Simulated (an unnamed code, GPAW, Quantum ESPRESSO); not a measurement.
# The valence band of BN as photoemission sees it, part 3 of 9

Aim: the valence spectrum of BN from He I to hard X-rays, and which orbitals make each feature.

What experiments report for this system:
- Band energy, TO(T) phonon-assisted indirect exciton emission line: 5.79 eV (photoluminescence; HPHT-grown crystal; 8 K; phonon-assisted exciton emission line, not the gap; lies below the indirect exciton by a phonon energy). “Spontaneous emission of color centers at 4eV in hexagonal boron nitride under hydrostatic pressure”, 2019, arxiv:1905.07985.
- Band energy, S2 emission line, indirect exciton with LA phonon emission at T point: 5.86 eV (photoluminescence, 6.22 eV excitation; as-exfoliated hBN crystal; 10 K; Phonon-assisted exciton emission line, below the indirect exciton (~5.96 eV) by an LA phonon energy; not the gap; assignment from literature). “Deep-ultraviolet electroluminescence and photocurrent generation in graphene/hBN/graphene heterostructures”, 2021, pmc:8654827.

unnamed code, Quantum ESPRESSO 7.5 and GPAW 26.7.0; DFT, PBE, plane-wave PAW, default files, scalar-relativistic (the session's first sound run).

So far, gap on the path (eV): step 2 (the base run, PBE) 4.25; step 3 (with LDA) 4.05.

The database entry behind the starting cell differs from later determinations by our own check (about 0.3 % short, minor phase), so it need not match the best structure at ambient conditions.

## Step 5: Quantum ESPRESSO: self-consistent run

This step: DFT, PBE, plane waves, ultrasoft GBRV pseudopotentials, scalar-relativistic (Quantum ESPRESSO 7.5).

The main run's cell is run in Quantum ESPRESSO, with other potentials, to see which digits hang on the program.

Input file scf.in:

```
&control
  calculation = 'scf'
  prefix = 'pes'
  outdir = './tmp'
  pseudo_dir = './pp'
  tprnfor = .true.
  tstress = .true.
/
&system
  ibrav = 0
  nat = 4
  ntyp = 2
  ecutwfc = 40.0
  ecutrho = 200.0
  occupations = 'smearing'
  nbnd = 20
  smearing = 'fd'
  degauss = 0.00147
/
&electrons
  conv_thr = 2.4e-08
  mixing_beta = 0.5
  electron_maxstep = 120
/
ATOMIC_SPECIES
N 14.0070 n_pbe_v1.2.uspp.F.UPF
B 10.8100 b_pbe_v1.4.uspp.F.UPF
CELL_PARAMETERS angstrom
 2.498240000 0.000000000 0.000000000
 -1.249120000 2.163539305 0.000000000
 0.000000000 0.000000000 6.635700000
ATOMIC_POSITIONS crystal
N 0.666666667 0.333333333 0.250000000
N 0.333333333 0.666666667 0.750000000
B 0.666666667 0.333333333 0.750000000
B 0.333333333 0.666666667 0.250000000
K_POINTS automatic
12 12 4 0 0 0
```

Command:

```
OMP_NUM_THREADS=1 mpirun -n 4 pw.x -nk 4 -in scf.in > scf.out
```

The program printed:

```text
Program PWSCF v.7.5 starts

     This program is part of the open-source Quantum ESPRESSO suite
     for quantum simulation of materials; please cite
         "P. Giannozzi et al., J. Phys.:Condens. Matter 21 395502 (2009);
         "P. Giannozzi et al., J. Phys.:Condens. Matter 29 465901 (2017);
         "P. Giannozzi et al., J. Chem. Phys. 152 154105 (2020);
          URL
     in publications or presentations arising from this work. More details at

     Parallel version (MPI & OpenMP), running on       4 processor cores
     Number of MPI processes:                 4
     Threads/MPI process:                     1

     MPI processes distributed on     1 nodes
     61778 MiB available memory on the printing compute node when the environment starts

     Current dimensions of program PWSCF are:
     Max number of different atomic species (ntypx) = 10
     Max number of k-points (npk) =  40000
     Max angular momentum in pseudopotentials (lmaxx) =  4
     Message from routine setup:
     using ibrav=0 with symmetry is DISCOURAGED, use correct ibrav instead

     K-points division:     npool     =       4
     Subspace diagonalization in iterative solution of the eigenvalue problem:
     a serial algorithm will be used

     G-vector sticks info
     --------------------
     sticks:   dense  smooth     PW     G-vecs:    dense   smooth      PW
     Sum         313     253     85                11613     8331    1589

     Using Slab Decomposition

     bravais-lattice index     =            0
     lattice parameter (alat)  =       4.7210  a.u.
     unit-cell volume          =     242.0373 (a.u.)^3
     number of atoms/cell      =            4
     number of atomic types    =            2
     number of electrons       =        16.00
     number of Kohn-Sham states=           20
     kinetic-energy cutoff     =      40.0000  Ry
     charge density cutoff     =     200.0000  Ry
     scf convergence threshold =      2.4E-08
     mixing beta               =       0.5000
     number of iterations used =            8  plain     mixing
     Exchange-correlation=  SLA  PW   PBX  PBC
                           (   1   4   3   4   0   0   0)

     celldm(1)=   4.720989  celldm(2)=   0.000000  celldm(3)=   0.000000
     celldm(4)=   0.000000  celldm(5)=   0.000000  celldm(6)=   0.000000

     crystal axes: (cart. coord. in units of alat)
               a(1) = (   1.000000   0.000000   0.000000 )
               a(2) = (  -0.500000   0.866025   0.000000 )
               a(3) = (   0.000000   0.000000   2.656150 )

     reciprocal axes: (cart. coord. in units 2 pi/alat)
               b(1) = (  1.000000  0.577350 -0.000000 )
               b(2) = (  0.000000  1.154701  0.000000 )
               b(3) = (  0.000000 -0.000000  0.376485 )

     PseudoPot. # 1 for N  read from file:
     ./pp/n_pbe_v1.2.uspp.F.UPF
     Pseudo is Ultrasoft + core correction, Zval =  5.0
     Generated by new atomic code, or converted to UPF format
     Using radial grid of  729 points,  4 beta functions with:
                l(1) =   0
                l(2) =   0
                l(3) =   1
                l(4) =   1
     Q(r) pseudized with  8 coefficients,  rinner =    0.900   0.900   0.900

     PseudoPot. # 2 for B  read from file:
     ./pp/b_pbe_v1.4.uspp.F.UPF
     Pseudo is Ultrasoft + core correction, Zval =  3.0
     Generated by new atomic code, or converted to UPF format
     Using radial grid of  781 points,  4 beta functions with:
                l(1) =   0
                l(2) =   0
                l(3) =   1
                l(4) =   1
     Q(r) pseudized with  8 coefficients,  rinner =    1.100   1.100   1.100

     atomic species   valence    mass     pseudopotential
     N                 5.00    14.00700     N ( 1.00)
     B                 3.00    10.81000     B ( 1.00)

     24 Sym. Ops., with inversion, found (12 have fractional translation)

   Cartesian axes

     site n.     atom                  positions (alat units)
         1        N      tau(   1) = (   0.5000000   0.2886751   0.6640375  )
         2        N      tau(   2) = (  -0.0000000   0.5773503   1.9921124  )
         3        B      tau(   3) = (   0.5000000   0.2886751   1.9921124  )
         4        B      tau(   4) = (  -0.0000000   0.5773503   0.6640375  )

     number of k points=    57  Fermi-Dirac smearing, width (Ry)=  0.0015
                       cart. coord. in units 2pi/alat
        k(    1) = (   0.0000000   0.0000000   0.0000000), wk =   0.0034722
        k(    2) = (   0.0000000   0.0000000   0.0941212), wk =   0.0069444
        k(    3) = (   0.0000000   0.0000000  -0.1882424), wk =   0.0034722
        k(    4) = (   0.0000000   0.0962250   0.0000000), wk =   0.0208333
        k(    5) = (   0.0000000   0.0962250   0.0941212), wk =   0.0416667
        k(    6) = (   0.0000000   0.0962250  -0.1882424), wk =   0.0208333
        k(    7) = (   0.0000000   0.1924501   0.0000000), wk =   0.0208333
        k(    8) = (   0.0000000   0.1924501   0.0941212), wk =   0.0416667
        k(    9) = (   0.0000000   0.1924501  -0.1882424), wk =   0.0208333
        k(   10) = (   0.0000000   0.2886751   0.0000000), wk =   0.0208333
        k(   11) = (   0.0000000   0.2886751   0.0941212), wk =   0.0416667
        k(   12) = (   0.0000000   0.2886751  -0.1882424), wk =   0.0208333
        k(   13) = (   0.0000000   0.3849002   0.0000000), wk =   0.0208333
        k(   14) = (   0.0000000   0.3849002   0.0941212), wk =   0.0416667
        k(   15) = (   0.0000000   0.3849002  -0.1882424), wk =   0.0208333
        k(   16) = (   0.0000000   0.4811252   0.0000000), wk =   0.0208333
[...]
k(   50) = (   0.2500000   0.4330127   0.0941212), wk =   0.0416667
        k(   51) = (   0.2500000   0.4330127  -0.1882424), wk =   0.0208333
        k(   52) = (   0.2500000   0.5292377   0.0000000), wk =   0.0416667
        k(   53) = (   0.2500000   0.5292377   0.0941212), wk =   0.0833333
        k(   54) = (   0.2500000   0.5292377  -0.1882424), wk =   0.0416667
        k(   55) = (   0.3333333   0.5773503   0.0000000), wk =   0.0069444
        k(   56) = (   0.3333333   0.5773503   0.0941212), wk =   0.0138889
        k(   57) = (   0.3333333   0.5773503  -0.1882424), wk =   0.0069444

     Dense  grid:    11613 G-vectors     FFT dimensions: (  24,  24,  60)

     Smooth grid:     8331 G-vectors     FFT dimensions: (  20,  20,  54)

     Initial potential from superposition of free atoms

[...]
-13.0040 -12.7952  -1.2071   0.2763   3.4543   3.4543   3.4804   3.4804
    10.7641  14.2468  16.4054  16.4054  16.4925  16.4925  17.4066  17.8555
    19.8835  20.9970  28.1267  30.0976

          k = 0.0000 0.0000-0.1882 (  1046 PWs)   bands (ev):

   -12.9020 -12.9020  -0.5241  -0.5241   3.4673   3.4673   3.4673   3.4673
    12.4396  12.4396  16.4485  16.4485  16.4485  16.4485  17.6903  17.6903
    20.3029  20.3029  29.8131  29.8131

          k = 0.0000 0.0962 0.0000 (  1035 PWs)   bands (ev):

   -12.9085 -12.6175  -1.2789   0.8298   2.8906   2.9231   3.1861   3.2271
    10.3086  15.0487  16.2370  16.4338  16.9864  17.1068  17.4000  17.6402
    20.1993  21.2305  27.2267  30.4129

          k = 0.0000 0.0962 0.0941 (  1040 PWs)   bands (ev):

   -12.8681 -12.6625  -1.0219   0.4478   2.8969   2.9214   3.1921   3.2211
    10.9940  14.2954  16.2867  16.4187  17.0036  17.0887  17.4368  17.6083
    20.2575  20.8859  28.2139  30.3321

          k = 0.0000 0.0962-0.1882 (  1036 PWs)   bands (ev):

   -12.7676 -12.7676  -0.3452  -0.3452   2.9109   2.9109   3.2065   3.2065
    12.6151  12.6151  16.3616  16.3616  17.0458  17.0458  17.5244  17.5244
    20.4641  20.4641  29.7505  29.7505

          k = 0.0000 0.1925 0.0000 (  1036 PWs)   bands (ev):

   -12.5061 -12.2292  -0.7226   1.3253   1.4725   1.5123   2.5475   2.5966
    10.9598  14.6532  15.8480  16.0126  16.3498  18.6109  18.7257  18.7573
    20.6323  21.3363  27.6818  28.2326

          k = 0.0000 0.1925 0.0941 (  1033 PWs)   bands (ev):

   -12.4676 -12.2719  -0.4746   0.9384   1.4846   1.5292   2.5547   2.5894
    11.5828  14.2137  15.9082  16.0576  16.4380  17.9777  18.6270  18.7081
    20.8949  21.2934  27.5719  28.8272

          k = 0.0000 0.1925-0.1882 (  1030 PWs)   bands (ev):

[...]
21.1567  21.1567  28.1430  28.1430

          k = 0.0000 0.2887 0.0000 (  1034 PWs)   bands (ev):

[...]
21.0172  22.7847  26.0128  27.2458

          k = 0.0000 0.2887 0.0941 (  1022 PWs)   bands (ev):

[...]
21.3983  22.6457  25.7813  26.8971

          k = 0.0000 0.2887-0.1882 (  1022 PWs)   bands (ev):

[...]
22.2049  22.2049  26.0862  26.0862

          k = 0.0000 0.3849 0.0000 (  1040 PWs)   bands (ev):

[...]
23.5861  24.2496  24.5849  26.0351

          k = 0.0000 0.3849 0.0941 (  1033 PWs)   bands (ev):

[...]
23.5604  23.7532  24.5602  25.4805

          k = 0.0000 0.3849-0.1882 (  1036 PWs)   bands (ev):

[...]
23.5088  23.5088  24.8253  24.8253

          k = 0.0000 0.4811 0.0000 (  1034 PWs)   bands (ev):

[...]
25.3424  25.6745  25.8651  25.9615

          k = 0.0000 0.4811 0.0941 (  1041 PWs)   bands (ev):

[...]
k = 0.0000 0.4811-0.1882 (  1040 PWs)   bands (ev):

[...]
k = 0.0000-0.5774 0.0000 (  1040 PWs)   bands (ev):

[...]
k = 0.0000-0.5774 0.0941 (  1042 PWs)   bands (ev):

[...]
k = 0.0000-0.5774-0.1882 (  1040 PWs)   bands (ev):

[...]
k = 0.0833 0.1443 0.0000 (  1041 PWs)   bands (ev):

[...]
k = 0.0833 0.1443 0.0941 (  1031 PWs)   bands (ev):

[...]
k = 0.0833 0.1443-0.1882 (  1026 PWs)   bands (ev):

[...]
k = 0.0833 0.2406 0.0000 (  1039 PWs)   bands (ev):

[...]
k = 0.0833 0.2406 0.0941 (  1028 PWs)   bands (ev):

[...]
k = 0.0833 0.2406-0.1882 (  1028 PWs)   bands (ev):

[...]
k = 0.0833 0.3368-0.1882 (  1030 PWs)   bands (ev):

[...]
k = 0.0833 0.4330-0.1882 (  1038 PWs)   bands (ev):

[...]
k = 0.0833 0.5292-0.1882 (  1034 PWs)   bands (ev):

[...]
k = 0.1667 0.2887-0.1882 (  1030 PWs)   bands (ev):

[...]
k = 0.1667 0.3849-0.1882 (  1032 PWs)   bands (ev):

[...]
k = 0.1667 0.4811-0.1882 (  1036 PWs)   bands (ev):

[...]
k = 0.1667 0.5774 0.0000 (  1032 PWs)   bands (ev):

[...]
k = 0.1667 0.5774 0.0941 (  1030 PWs)   bands (ev):

[...]
k = 0.1667 0.5774-0.1882 (  1038 PWs)   bands (ev):

[...]
k = 0.2500 0.4330 0.0000 (  1023 PWs)   bands (ev):

[...]
k = 0.2500 0.4330 0.0941 (  1031 PWs)   bands (ev):

[...]
22.4925  23.3521  24.9612  26.2409

          k = 0.2500 0.4330-0.1882 (  1046 PWs)   bands (ev):

[...]
22.4577  22.4577  25.6789  25.6789

          k = 0.2500 0.5292 0.0000 (  1028 PWs)   bands (ev):

[...]
22.8147  24.5802  24.9405  25.5799

          k = 0.2500 0.5292 0.0941 (  1035 PWs)   bands (ev):

[...]
22.9516  23.8637  24.6525  25.1663

          k = 0.2500 0.5292-0.1882 (  1030 PWs)   bands (ev):

    -9.3989  -9.3989  -3.3575  -3.3575  -1.7040  -1.7040   4.4541   4.4541
     9.6821   9.6821  17.1173  17.1173  18.2894  18.2894  21.2534  21.2534
    22.9960  22.9960  24.8739  24.8739

          k = 0.3333 0.5774 0.0000 (  1011 PWs)   bands (ev):

    -9.2023  -9.2023  -3.2381  -3.0779  -2.3676  -2.3676   4.7013   4.7013
     9.6731   9.6731  15.5894  18.0761  18.0761  18.9206  21.4817  22.7770
    23.0262  23.0262  24.6432  24.6433

          k = 0.3333 0.5774 0.0941 (  1035 PWs)   bands (ev):

    -9.2022  -9.2022  -3.2152  -3.1020  -2.3711  -2.3711   4.7407   4.7407
     9.5644   9.5644  15.9120  18.0960  18.3966  18.3966  21.9653  22.7085
    22.9550  22.9550  24.2559  24.2559

          k = 0.3333 0.5774-0.1882 (  1026 PWs)   bands (ev):

    -9.2020  -9.2020  -3.1591  -3.1591  -2.3746  -2.3746   4.7813   4.7813
     9.4573   9.4573  16.8228  16.8228  18.7581  18.7581  22.4707  22.4707
    22.8174  22.8174  23.9087  23.9087

     the Fermi energy is     8.6840 ev

!    total energy              =     -53.43991141 Ry
     estimated scf accuracy    <          1.0E-10 Ry
     smearing contrib. (-TS)   =      -0.00000000 Ry
     internal energy E=F+TS    =     -53.43991141 Ry

     The total energy is F=E-TS. E is the sum of the following terms:
     one-electron contribution =     -16.17631196 Ry
     hartree contribution      =      16.46824606 Ry
     xc contribution           =     -16.98757919 Ry
     ewald contribution        =     -36.74426632 Ry

     convergence has been achieved in   8 iterations

     Forces acting on atoms (cartesian axes, Ry/au):

     atom    1 type  1   force =     0.00000000   -0.00000000   -0.00000000
     atom    2 type  1   force =     0.00000000    0.00000000    0.00000000
     atom    3 type  2   force =     0.00000000    0.00000000   -0.00000000
     atom    4 type  2   force =     0.00000000    0.00000000    0.00000000

     Total force =     0.000000     Total SCF correction =     0.000000

     Computing stress (Cartesian axis) and pressure

          total   stress  (Ry/bohr**3)                   (kbar)     P=       48.99
   0.00039882  -0.00000000   0.00000000           58.67       -0.00        0.00
  -0.00000000   0.00039882   0.00000000           -0.00       58.67        0.00
   0.00000000   0.00000000   0.00020154            0.00        0.00       29.65

     XML data file, charge density, pseudopotentials, collected wavefunctions

     Called by init_run:

     Called by electrons:

     Called by c_bands:

     Called by *egterg:

     Called by h_psi:

     General routines

     Parallel routines

=------------------------------------------------------------------------------=
   JOB DONE.
=------------------------------------------------------------------------------=
```

Hardware: 4 MPI ranks of Intel Xeon Platinum 8259CL at 2.50GHz (Skylake/Cascade Lake), shared host.

Numbers from this step:

- free energy: -727.0870 eV
- Fermi energy: 8.684 eV
- pressure: 4.899 GPa
- gap on the k-mesh: 4.300 eV

At this level the gap is 4.30 eV on the k-mesh of the self-consistent run, which can miss the band edges.

[end of part 3 of 9]

[Logs are printed without paths, hosts, clocks, repeated set-up lines and the standing remarks that a program may print on its own settings, such as how far it seeks lower states.]

[Hosts, paths, dates, database ids (printed as entryN), source tags and the programs' standing remarks are cut or masked in the printed files.]

[Maps of the electrostatic potential energy from the unnamed code leave out the sawtooth potential of an applied field or a dipole correction, so their vacuum need not be flat; work functions include it.]

[Peak lists hold at most the 14 tallest peaks of each spectrum; further lines can be left out.]
